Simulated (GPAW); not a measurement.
# CdI2: optical spectrum from first principles

Wanted: where CdI2 starts to absorb, how strongly, and its refractive index. The cell comes from an older database entry, whose edges can differ from later determinations, mostly by under a per cent.

Method: DFT, PBE, plane-wave PAW (GPAW data sets), scalar-relativistic, RPA, optical limit, in GPAW 26.7.0.

Report form: the programs' logs are mostly left out.

## Step 1: Starting point

The structure is trigonal, space group P-3m1 (No. 164). Conventional cell: a = 4.244 Å, b = 4.244 Å, c = 6.859 Å, α = 90.00°, β = 90.00°, γ = 120.00°. Nearest to I lie 3 Cd at 2.99 Å. Cd has 6 I at 2.99 Å nearest. Farther neighbours and most contacts between anions are not listed.

## Step 2: Ground state

First the ground state: is it a metal or has it a gap?

This step: DFT, PBE, plane-wave PAW (GPAW data sets), scalar-relativistic, ground state (GPAW 26.7.0).

File gs.py:

```python
from ase import Atoms
from ase.dft.bandgap import bandgap
from gpaw import GPAW, PW, FermiDirac

atoms = Atoms(['I', 'I', 'Cd'],
              cell=[[4.244000000022, 0.000000000000, 0.000000000000],
                    [-2.122000000011, 3.675411813681, 0.000000000000],
                    [0.000000000000, 0.000000000000, 6.859000000000]],
              scaled_positions=[[0.666666666667, 0.333333333333, 0.750800000000],
                                [0.333333333333, 0.666666666667, 0.249200000000],
                                [0.000000000000, 0.000000000000, 0.000000000000]],
              pbc=[True, True, True])
atoms.calc = GPAW(mode=PW(500), xc='PBE', kpts={'size': (6, 6, 4), 'gamma': True},
                  occupations=FermiDirac(0.05), maxiter=150, txt='gs.txt')
print('energy (eV)', atoms.get_potential_energy())
print('Fermi level (eV)', atoms.calc.get_fermi_level())
print('valence electrons', atoms.calc.get_number_of_electrons())
print('gap (eV)', bandgap(atoms.calc, output=None)[0])
print('direct gap (eV)', bandgap(atoms.calc, direct=True, output=None)[0])
atoms.calc.write('gs.gpw')
```

Command:

```bash
$ OMP_NUM_THREADS=1 python gs.py
```

Elapsed: 14 s, on 1 thread of Arm Neoverse V2, shared host; peak memory 0.18 GiB.

This step gave:

- energy: -5.638 eV
- Fermi energy: 4.261 eV
- gap on the k-mesh: 2.404 eV
- direct gap on the mesh: 2.638 eV
- electrons: 26

There is a gap, 2.40 eV on this mesh (points off the mesh can give less), so no carriers' term is needed.

## Step 3: Bands for the response

At the fixed density, many empty bands are solved on the mesh of the response, since the spectrum sums over them.

This step: DFT, PBE, plane-wave PAW (GPAW data sets), scalar-relativistic, bands at fixed density (GPAW 26.7.0).

File nscf.py:

```python
from ase.dft.bandgap import bandgap
from gpaw import GPAW, FermiDirac

calc = GPAW('gs.gpw').fixed_density(kpts={'size': (9, 9, 5), 'gamma': True}, nbands=69, convergence={'bands': 63},
                                    occupations=FermiDirac(0.001), txt='nscf.txt')
print('gap (eV)', bandgap(calc, output=None)[0])
print('direct gap (eV)', bandgap(calc, direct=True, output=None)[0])
print('top band over the Fermi level (eV)', min(calc.get_eigenvalues(kpt=k)[62] for k in range(len(calc.get_ibz_k_points()))) - calc.get_fermi_level())
calc.write('full.gpw', mode='all')
```

Command:

```bash
$ OMP_NUM_THREADS=1 python nscf.py
```

Run time: 4.3 min. Hardware: 1 thread; peak memory 0.35 GiB.

Numbers from this step:

- gap on the k-mesh: 2.365 eV

## Step 4: Dielectric function, RPA

Transitions between filled and empty bands, summed over the zone, give the optical response, so mesh, band count and broadening shape it.

The induced potential is part of this response.

This step: DFT, PBE, plane-wave PAW (GPAW data sets), scalar-relativistic, RPA, optical limit (GPAW 26.7.0).

File df.py:

```python
from gpaw.response.df import DielectricFunction

df = DielectricFunction('full.gpw', frequencies={'type': 'nonlinear', 'domega0': 0.03, 'omega2': 8},
                        ecut=60,
                        eta=0.1,
                        nbands=63,
                        txt='df.txt')
for direction in ['x', 'z']:
    df.get_dielectric_function(xc='RPA', direction=direction, filename=f'df_{direction}.csv')
```

Command:

```bash
$ OMP_NUM_THREADS=1 python df.py
```

Elapsed: 29 s, on 1 thread; peak memory 0.51 GiB.

Numbers from this step:

| Property | Result |
| --- | --- |
| electronic dielectric constant ε∞, mean over x, y and z (by symmetry where fewer were run) | 4.888 |
| main peak of Im epsilon, first axis | 5.882 eV |
| centre of weight of the strongest loss peak in the window | 16.56 eV |

Some rows of df_x.csv (energy; Re and Im without local fields; Re and Im with them):

```text
0.000000, 5.958629, -0.000000, 5.162081, -0.000000
0.555532, 6.018672, 0.022048, 5.211069, 0.017990
1.143969, 6.228840, 0.051253, 5.382609, 0.041852
1.768324, 6.690419, 0.103208, 5.760071, 0.084586
2.431988, 7.781563, 0.280947, 6.662955, 0.236663
3.138794, 9.621485, 1.849350, 7.982167, 1.587227
3.893091, 8.936343, 8.364817, 7.826496, 6.146946
4.699832, 3.284893, 5.921297, 3.223720, 5.483517
5.564682, 3.329068, 8.073271, 3.336148, 6.640616
6.494155, 0.711281, 6.573244, 0.609087, 5.181291
7.495775, 0.141974, 5.375103, 0.379073, 4.224317
8.578281, -1.892766, 3.574699, -1.041664, 3.128368
9.751884, -1.474137, 2.389698, -0.638829, 2.256231
11.028587, -0.736495, 1.456854, -0.270571, 1.390097
12.422601, -0.342340, 1.202505, 0.003193, 1.181116
13.950874, -0.123822, 1.106710, 0.155989, 0.887182
15.633783, -0.036490, 0.550372, 0.245303, 0.590828
17.496047, 0.180948, 0.383524, 0.311197, 0.457471
19.567954, 0.299076, 0.322358, 0.422853, 0.408145
```

The Im ε has structure finer than the step of the table below, so its rows give means over 1 eV, whole bins alone (the curve runs from 0 to 21.9 eV). Peaks (eV: height): E ∥ x 4.0: 6.68, 4.6: 6.66, 5.2: 7.56, 5.9: 9.04; E ∥ z 3.1: 3.61, 6.0: 6.82, 7.8: 4.85, 8.7: 5.26.

Values under the direct gap are tails of Lorentzian lines. Table of Im ε by photon energy; means over each step:

```tsv
photon energy (eV)	E ∥ x	E ∥ z
1	0.0365	0.0282
2	0.129	0.125
3	1.53	2.14
4	5.41	1.98
5	5.94	1.72
6	6.50	5.37
7	4.41	4.78
8	3.81	4.01
9	2.50	4.34
10	2.07	2.98
11	1.53	1.81
12	1.18	1.18
13	1.05	1.01
14	0.910	0.933
15	0.685	0.855
16	0.572	0.590
17	0.546	0.506
18	0.448	0.459
19	0.464	0.445
20	0.395	0.387
21	0.341	0.370
```

Re ε against photon energy:

```tsv
photon energy (eV)	E ∥ x	E ∥ z
0	5.16	4.34
1	5.33	4.47
2	5.98	5.00
3	7.63	6.63
4	6.34	3.68
5	5.65	5.54
6	-0.691	4.36
7	-0.0571	1.79
8	0.247	0.911
9	-0.584	-0.255
10	-0.551	-0.970
11	-0.316	-0.578
12	-0.0609	-0.401
13	-0.0452	-0.0750
14	0.160	0.0305
15	-0.0329	0.0558
16	0.196	0.0854
17	0.345	0.281
18	0.395	0.380
19	0.451	0.475
20	0.507	0.492
21	0.510	0.527
```

The refractive index n and extinction k by photon energy:

```tsv
photon energy (eV)	n, E ∥ x	k, E ∥ x	n, E ∥ z	k, E ∥ z
0	2.27	0	2.08	0
1	2.31	0.00762	2.11	0.00637
2	2.45	0.0230	2.24	0.0220
3	2.77	0.255	2.64	0.587
4	2.78	1.19	1.98	0.480
5	2.60	1.05	2.37	0.232
6	1.86	2.04	2.48	1.35
7	1.45	1.46	1.83	1.24
8	1.36	1.26	1.48	1.13
9	1.02	1.27	1.39	1.48
10	0.882	1.15	1.03	1.43
11	0.748	0.936	0.806	1.11
12	0.765	0.804	0.631	0.894
13	0.723	0.753	0.702	0.753
14	0.739	0.622	0.683	0.660
15	0.568	0.596	0.681	0.639
16	0.650	0.477	0.594	0.517
17	0.712	0.402	0.659	0.392
18	0.705	0.318	0.698	0.329
19	0.746	0.325	0.753	0.303
20	0.754	0.249	0.753	0.273
21	0.748	0.224	0.767	0.247
```

The loss function −Im 1/ε at q → 0 has structure finer than the step of the table below, so its rows give means over 1 eV, whole bins alone (the curve runs from 0 to 21.9 eV). Peaks (eV: height): E ∥ x 15.2: 1.80, 16.1: 1.65, 17.4: 1.51; E ∥ z 13.4: 1.15, 15.5: 1.61, 16.1: 1.78.

Values under the direct gap are tails of Lorentzian lines. The loss function −Im 1/ε at q → 0 by energy loss; means over each step:

```tsv
energy loss (eV)	E ∥ x	E ∥ z
1	0.00126	0.00139
2	0.00339	0.00457
3	0.0229	0.0567
4	0.0720	0.108
5	0.111	0.0486
6	0.150	0.114
7	0.228	0.182
8	0.260	0.221
9	0.382	0.231
10	0.461	0.308
11	0.623	0.482
12	0.838	0.770
13	0.955	0.989
14	1.09	1.06
15	1.45	1.17
16	1.47	1.59
17	1.33	1.47
18	1.24	1.26
19	1.12	1.11
20	1.04	1.02
21	0.898	0.861
```

The reflectivity at normal incidence has structure finer than the step of the table below, so its rows give means over 1 eV, whole bins alone (the curve runs from 0 to 21.9 eV). Peaks (eV: height): E ∥ x 3.9: 29.8, 5.2: 31.1, 6.0: 39.9, 7.7: 30.6, 8.6: 34.7, 9.8: 28.8, 11.4: 26.7; E ∥ z 3.0: 22.4, 6.0: 29.2, 7.8: 26.6, 8.9: 31.6, 10.5: 35.3, 11.5: 32.5, 15.3: 19.0.

Reflectivity at normal incidence against photon energy; means over each step:

```tsv
photon energy (eV)	E ∥ x (%)	E ∥ z (%)
1	15.7	12.8
2	17.8	14.8
3	22.8	19.4
4	27.5	13.6
5	26.8	17.6
6	32.4	25.6
7	28.1	24.2
8	28.9	21.9
9	28.4	28.8
10	26.8	33.0
11	24.8	30.2
12	19.6	27.2
13	18.2	18.3
14	15.3	14.7
15	16.1	15.8
16	10.4	13.5
17	8.04	8.91
18	6.17	6.39
19	5.38	5.19
20	4.56	4.40
21	3.64	3.39
```

At chosen wavelengths:

```tsv
wavelength (nm)	n x	k x	R (%) x	1/α x	n z	k z	R (%) z	1/α z
1064	2.32	0.009	15.8	9.2 µm	2.12	0.008	13.0	11 µm
800	2.37	0.014	16.5	4.6 µm	2.16	0.012	13.5	5.2 µm
633	2.44	0.022	17.5	2.3 µm	2.23	0.021	14.5	2.4 µm
532	2.54	0.037	19.0	1.1 µm	2.33	0.042	16.0	1.0 µm
405	2.79	0.271	22.7	119 nm	2.52	0.714	21.9	45 nm
365	2.92	0.457	25.0	64 nm	2.32	0.661	19.0	44 nm
308	2.73	1.197	28.8	20 nm	1.98	0.469	12.9	52 nm
```

Below the direct gap, k and the depth come from the tails of the Lorentzian lines, not from transitions.

Rows near the edge hang on the gap, which this functional as a rule makes too small, and phonon-assisted absorption is left out.

At 1064 nm the birefringence n(z) − n(x) is -0.197: the crystal is uniaxial negative at this level.

## Step 5: Results

```json
{
 "electronic dielectric constant ε∞, mean over x, y and z (by symmetry where fewer were run) (RPA)": "4.89",
 "main peak of Im epsilon, first axis": "5.88 eV",
 "centre of weight of the strongest loss peak in the window, first axis": "16.6 eV"
}
```

At this level (PBE, RPA) CdI2 has a mean ε∞ = 4.89 and n = 2.29 at 1550 nm (E ∥ x), and Im ε peaks at 5.9 eV (E ∥ x). On the mesh the gap is 2.36 eV and the least direct gap 2.64 eV, so on this mesh the band edges lie at different points. Local fields change the static value along x from 5.96 to 5.16 (-13 %). Distinct maxima of Im ε, read by a parabola through the highest points, lie at 3.98 eV (6.7), 4.59 eV (6.7), 5.17 eV (7.6) and 5.88 eV (9.1) for E ∥ x. The static values by axis are 5.16 (x), 4.34 (z). At 1064 nm the birefringence n(z) − n(x) is -0.197: the crystal is uniaxial negative at this level. Excitons and phonon-assisted transitions are missing; PBE gaps are as a rule too small, which pulls the onset down and ε∞ up. Spin-orbit coupling is left out although heavy atoms are present. The sum runs over mesh points, so small or evenly spaced maxima can still be ripples of the mesh. In this version of GPAW the matrix elements of the optical limit are incomplete, which can lower ε − 1 by up to a tenth where first-row anions or d states rule, and shift it by more in d metals.

[Machine, clock and banner lines and Python warnings are left out of the logs.]

[Logs are printed without paths, hosts, clocks, repeated set-up lines and the standing remarks that a program may print on its own settings, such as how far it seeks lower states.]

[Hosts, paths, dates, database ids (printed as entryN), source tags and the programs' standing remarks are cut or masked in the printed files.]
